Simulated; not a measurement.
# Bands by layer and vacuum level of bilayer T-PtSe2, part 4 of 4

Aim: the bands that angle-resolved photoemission would see on bilayer T-PtSe2, and the vacuum level.

From the literature, measured:
- Band energy, valence band maximum of the bilayer, energy below the Fermi level: 0.8 eV (scanning tunnelling spectroscopy; MBE-grown two layers on HOPG; 77 K; Relative to the Fermi level, which depends on substrate and doping; not an intrinsic band energy). “Precise Layer-Dependent Electronic Structure of MBE-Grown PtSe2”, 2021, arxiv:2105.03334.

DFT, PBE, plane-wave PAW, default files, scalar-relativistic (the session's first sound run).

So far, gap on the k-mesh (eV): step 3 (relaxation, PBE) 0.673; step 4 (layer-resolved bands, DOS and potential, PBE) 0.230; step 5 (with spin–orbit coupling, PBE spin-orbit) 0.240.

## (6) Core holes

This step: DFT, PBE, plane-wave PAW, default files, scalar-relativistic.

System of this step: PtSe2. The cell holds 24 atoms: 16 Se and 8 Pt. Its edges and angles: a = 7.448 Å, b = 7.448 Å, c = 22.593 Å, α = 90.0°, β = 90.0°, γ = 120.0°. It derives from PtSe2. How the cell was made: sheets cut from a layered crystal; 2 sheets. Regions: L1, 4 atoms (4 Se); L2, 4 atoms (4 Pt); L3, 4 atoms (4 Se); mid, 4 atoms (4 Se); rest, 8 atoms (4 Pt and 4 Se). Vacuum lies along c.

XPS shifts tell sites apart. Each chosen atom gets a core hole in a self-consistent pass of its own, in a cell repeated 2×2×1 to part the hole from its images.

input.yaml

```yaml
crystal:
  lattice:
    - [7.4480000004, 0.0, 0.0]
    - [-3.7240000002, 6.4501572077, 0.0]
    - [0.0, 0.0, 22.593]
  atoms:
    - { symbol: Se, position: [0.1666666667, 0.3333333333, 0.6671316076] }
    - { symbol: Se, position: [0.1666666667, 0.8333333333, 0.6671316076] }
    - { symbol: Se, position: [0.6666666667, 0.3333333333, 0.6671316076] }
    - { symbol: Se, position: [0.6666666667, 0.8333333333, 0.6671316076] }
    - { symbol: Pt, position: [0.0, 0.0, 0.6083410624] }
    - { symbol: Pt, position: [0.0, 0.5, 0.6083410624] }
    - { symbol: Pt, position: [0.5, 0.0, 0.6083410624] }
    - { symbol: Pt, position: [0.5, 0.5, 0.6083410624] }
    - { symbol: Se, position: [0.3333333333, 0.1666666667, 0.551081105] }
    - { symbol: Se, position: [0.3333333333, 0.6666666667, 0.551081105] }
    - { symbol: Se, position: [0.8333333333, 0.1666666667, 0.551081105] }
    - { symbol: Se, position: [0.8333333333, 0.6666666667, 0.551081105] }
    - { symbol: Se, position: [0.1666666667, 0.3333333333, 0.448918895] }
    - { symbol: Se, position: [0.1666666667, 0.8333333333, 0.448918895] }
    - { symbol: Se, position: [0.6666666667, 0.3333333333, 0.448918895] }
    - { symbol: Se, position: [0.6666666667, 0.8333333333, 0.448918895] }
    - { symbol: Pt, position: [0.0, 0.0, 0.3916589376] }
    - { symbol: Pt, position: [0.0, 0.5, 0.3916589376] }
    - { symbol: Pt, position: [0.5, 0.0, 0.3916589376] }
    - { symbol: Pt, position: [0.5, 0.5, 0.3916589376] }
    - { symbol: Se, position: [0.3333333333, 0.1666666667, 0.3328683924] }
    - { symbol: Se, position: [0.3333333333, 0.6666666667, 0.3328683924] }
    - { symbol: Se, position: [0.8333333333, 0.1666666667, 0.3328683924] }
    - { symbol: Se, position: [0.8333333333, 0.6666666667, 0.3328683924] }
kpoints:
  mp_grid: { grid: [3, 3, 1] }
scf:
  occupations: { method: fermi_dirac, width: 0.02 }
  n_extra_bands: 8
hamiltonian:
  xc: pbe
  pseudopotentials: { kind: paw }
output:
  forces: true
  write_potential: true
  volumetric_format: []
  core_levels:
    shells: { Se: "3d", Pt: "4f" }
    counted_from: conduction_bottom
    add_spin: false
```

On the command line:

```sh
$ dft run input.yaml --threads 4 --pin off --max-ram 12288MiB --backend cpu --events-out ev --progress --plain --runs-dir out
```

Numbers of over 12 decimals in the logs are rounded to 6 here.

Log:

```text
[...]
Crystal: 24 atoms, lattice volume = 1085.385 Å³
Basis set: ecut = 420 eV, 21267 PW (Γ), exchange–correlation on 100×100×320 points (8 copies of the dense FFT grid, shifted against one another)
Bands: 208, of which v1, the nominal top of the filled ones, is band 200 counted from 1 (199 counted from 0)
Symmetry: 48 space group operations
[...]
k-points: 3 of 9
[...]
SCF iter   1: F=—  HF=-187698.493800 eV  |F-HF|=—  |Δ(HF+E_count)|=         —  Δρ=2.57e-3  dr2=1.75e-1  ethr=1.77e-3  ⟨swp⟩=7.0  Hψ=2467  notcnv=0
[...]
SCF iter   8: F=-187698.475753 eV  HF=-187698.475753 eV  |F-HF|=2.95e-8  |Δ(HF+E_count)|=   1.01e-6  Δρ=1.85e-6  dr2=7.57e-8  ethr=2.50e-11  ⟨swp⟩=11.7  Hψ=4910  notcnv=0
SCF 1 converged in 8 iterations: F = -187698.475753 eV  dr2 = 7.57e-8
[...]
── core hole 1/3: 3d of Se 0 ──
── 3d of Se 0: 54.271 eV over the cell without the hole, in 21 iterations ──
── core hole 2/3: 4f of Pt 4 ──
── 4f of Pt 4: 73.461 eV over the cell without the hole, in 22 iterations ──
── core hole 3/3: 3d of Se 8 ──
── 3d of Se 8: 54.619 eV over the cell without the hole, in 22 iterations ──
SCF converged after 8 iterations
Free energy (F): -187698.475753 eV
[...]
Internal energy: -187698.475753 eV  (E = F + TS)
E sigma→0 (E₀):  -187698.475753 eV
Entropy (-TS):   -0.000000 eV (-0.000 meV/atom)
Fermi energy:    3.320312 eV
[...]
--- Forces (eV/Å), atoms counted from 1 ---
  atom   1  Se     0.00000000    -0.00000000     0.12235454
  atom   2  Se     0.00000000    -0.00000000     0.12235454
  atom   3  Se     0.00000000    -0.00000000     0.12235454
  atom   4  Se     0.00000000    -0.00000000     0.12235454
  atom   5  Pt     0.00000000     0.00000000     0.09802362
  atom   6  Pt     0.00000000     0.00000000     0.09802362
  atom   7  Pt     0.00000000     0.00000000     0.09802362
  atom   8  Pt     0.00000000     0.00000000     0.09802362
  atom   9  Se     0.00000000    -0.00000000     0.06641906
  atom  10  Se     0.00000000    -0.00000000     0.06641906
  atom  11  Se     0.00000000    -0.00000000     0.06641906
  atom  12  Se     0.00000000    -0.00000000     0.06641906
  atom  13  Se    -0.00000000     0.00000000    -0.06641906
  atom  14  Se    -0.00000000     0.00000000    -0.06641906
  atom  15  Se    -0.00000000     0.00000000    -0.06641906
  atom  16  Se    -0.00000000     0.00000000    -0.06641906
  atom  17  Pt    -0.00000000    -0.00000000    -0.09802362
  atom  18  Pt    -0.00000000    -0.00000000    -0.09802362
  atom  19  Pt    -0.00000000    -0.00000000    -0.09802362
  atom  20  Pt    -0.00000000    -0.00000000    -0.09802362
  atom  21  Se    -0.00000000     0.00000000    -0.12235454
  atom  22  Se    -0.00000000     0.00000000    -0.12235454
  atom  23  Se    -0.00000000     0.00000000    -0.12235454
  atom  24  Se    -0.00000000     0.00000000    -0.12235454
  max |Σ_I F_I| component: 3.59e-17 eV/Å
--- Band table (eV) ---
  k-point 0: bands = [... 196 lower, 1.9899, 2.3459, 2.3459, 2.9978, 4.3329, 4.3329, 4.3329, 4.5165, ... 4 higher]
  k-point 1: bands = [... 196 lower, 2.1519, 2.2575, 2.3133, 2.8786, 3.7437, 3.8080, 3.8080, 4.0814, ... 4 higher]
  k-point 2: bands = [... 196 lower, 1.8467, 2.5380, 2.5380, 2.5380, 3.6711, 3.6711, 3.8248, 3.8248, ... 4 higher]
--- Core levels from the conduction bottom, as differences alone (as output.core_levels.counted_from types it; a hole's nearest image at 7.4 Å) ---
  the holes have no spin, as output.core_levels.add_spin types it
  atom         alike  shell      binding/eV   shift/eV difference/eV images/eV   SCF
  Se 0             8     3d               –     +0.000        54.271         –    21
  Pt 4             8     4f               –     +0.000        73.461         –    22
  Se 8             8     3d               –     +0.348        54.619         –    22
  the dataset of Se with a 3d hole: scattering error 0.004 eV; free atom: scalar-relativistic, large and small components
  the two lines of Se's 3d: 3d3/2 +0.507 eV and 3d5/2 -0.338 eV off its levels, 2 : 3 in strength
  the dataset of Pt with a 4f hole: scattering error 0.004 eV; free atom: scalar-relativistic, large and small components
  the two lines of Pt's 4f: 4f5/2 +1.890 eV and 4f7/2 -1.418 eV off its levels, 3 : 4 in strength
```

Wall time 1.8 min (4 threads of AMD EPYC 7R43, shared host); peak memory 3.4 GiB.

This step gave:

| Quantity | Value |
| --- | --- |
| free energy | -187698.4758 eV |
| Fermi energy | 3.320 eV |
| symmetry operations | 48 |
| gap on the k-mesh | 0.6732 eV |
| ionisation potential, upper face | 5.042 eV |
| upper vacuum level less the lowest empty level (Kohn–Sham affinity) | 4.369 eV |
| ionisation potential, lower face | 5.042 eV |

Levels are total-energy differences with one electron taken from the core. The electron stays in the lowest empty state, so these are excitation energies, not binding energies. The hole's nearest image is 7.4 Å away, and the holes carry no spin, so absolute levels are rough.

```csv
atom,region,shell,level (eV),shift (eV),"potential at nucleus, shift (V)",j lines (eV),doubts
Se1,layer 1,3d,54.27,-0.35,-0.24,54.78 / 53.93,-
Pt5,layer 2,4f,73.46,-,+0.00,75.35 / 72.04,-
Se9,layer 3,3d,54.62,+0.00,+0.00,55.13 / 54.28,-
```

Levels of p, d and f shells are means over their two j lines, weighted by degeneracy; the splitting comes from the atom's own solve. Shifts count from the last listed atom of each element. With the electron kept in the cell, its attraction to the hole differs by site and enters these shifts. A higher potential at the nucleus binds core electrons more tightly, so that column is a rough initial-state shift.

The Se 3d lines of the listed atoms alone (other atoms of the cell aren't counted), as Gaussians 0.8 eV wide, no depth weighting. Intensity against Se 3d level; read off at these points:

```csv
Se 3d level (eV),intensity (%)
52.50,0.00731
52.60,0.0243
52.70,0.0741
52.80,0.207
52.90,0.535
53.00,1.26
53.10,2.75
53.20,5.51
53.30,10.2
53.40,17.3
53.50,27.4
53.60,40.0
53.70,54.5
53.80,69.3
53.90,82.5
54.00,92.6
54.10,98.5
54.19,100.0
54.20,100.0
54.30,97.8
54.40,93.4
54.50,88.3
54.60,83.6
54.70,79.7
54.80,76.4
54.90,72.7
55.00,67.8
55.10,61.0
55.20,52.4
55.30,42.6
55.40,32.4
55.50,23.1
55.60,15.3
55.70,9.39
55.80,5.33
55.90,2.79
56.00,1.35
56.10,0.598
56.20,0.245
56.30,0.0920
56.40,0.0316
56.50,0.0100
56.60,0.00292
```

## (7) Results

| Item | Value |
| --- | --- |
| ionisation potential | 4.78 eV |
| electron affinity (Kohn–Sham) | 4.55 eV |
| Se core shifts among the listed atoms, from the last listed one | -0.35 to +0.00 eV |

**Reading.** The valence top of bilayer T-PtSe2 lies 4.78 eV below the vacuum and the lowest empty level 4.55 eV without spin–orbit coupling (4.76 and 4.52 eV with it). The gap on the path is indirect, from a point between K and Γ to a point between Γ and M; with spin–orbit coupling it is indirect, between two points on the line from Γ to M, 0.23 eV. Core shifts: Se -0.35 to +0.00 eV. Among the sites run, the most bound Se 3d level is that of Se9 (layer 3), bonded to 3 Pt; the least bound, 0.35 eV shallower, that of Se1 (layer 1), bonded to 3 Pt. These are excitation energies with the electron kept in the cell, so its attraction to the hole, which differs by site, enters the order. At 21.2 eV the valence spectrum has its highest listed peaks within 10.8 eV at 1.8 eV (Se 4p), 3.2 eV (Pt 5d), 4.4 eV (Se 4p) and 5.8 eV (Se 4p). At 1486.7 eV the valence spectrum has its highest listed peaks within 13 eV at 2.3 eV (Pt 5d), 3.2 eV (Pt 5d), 4.4 eV (Pt 5d) and 5.7 eV (Pt 5d). The shell named is the one with most of the intensity, cross sections included, not always the one with most states there. In the main run, from 1486.7 eV towards hard X-rays the Se 4s share grows by 17 points, as its cross section falls more slowly with photon energy than those of the shells it gains on. With spin-orbit coupling on, the ionisation potential moves from 4.78 to 4.76 eV. No difference from the measured values is worked out, since they weren't matched one to one with these outputs. The in-plane lattice is the parent's, not this functional's own, and band edges are sensitive to such strain. The affinity uses the Kohn–Sham gap, which is too small, so the true affinity is lower and the true ionisation potential usually higher.

[Logs are printed without paths, hosts, clocks, repeated set-up lines and the standing remarks that a program may print on its own settings, such as how far it seeks lower states.]

[Hosts, paths, dates, database ids (printed as entryN), source tags and the programs' standing remarks are cut or masked in the printed files.]

[Maps of the electrostatic potential energy from the program leave out the sawtooth potential of an applied field or a dipole correction, so their vacuum need not be flat; work functions include it.]
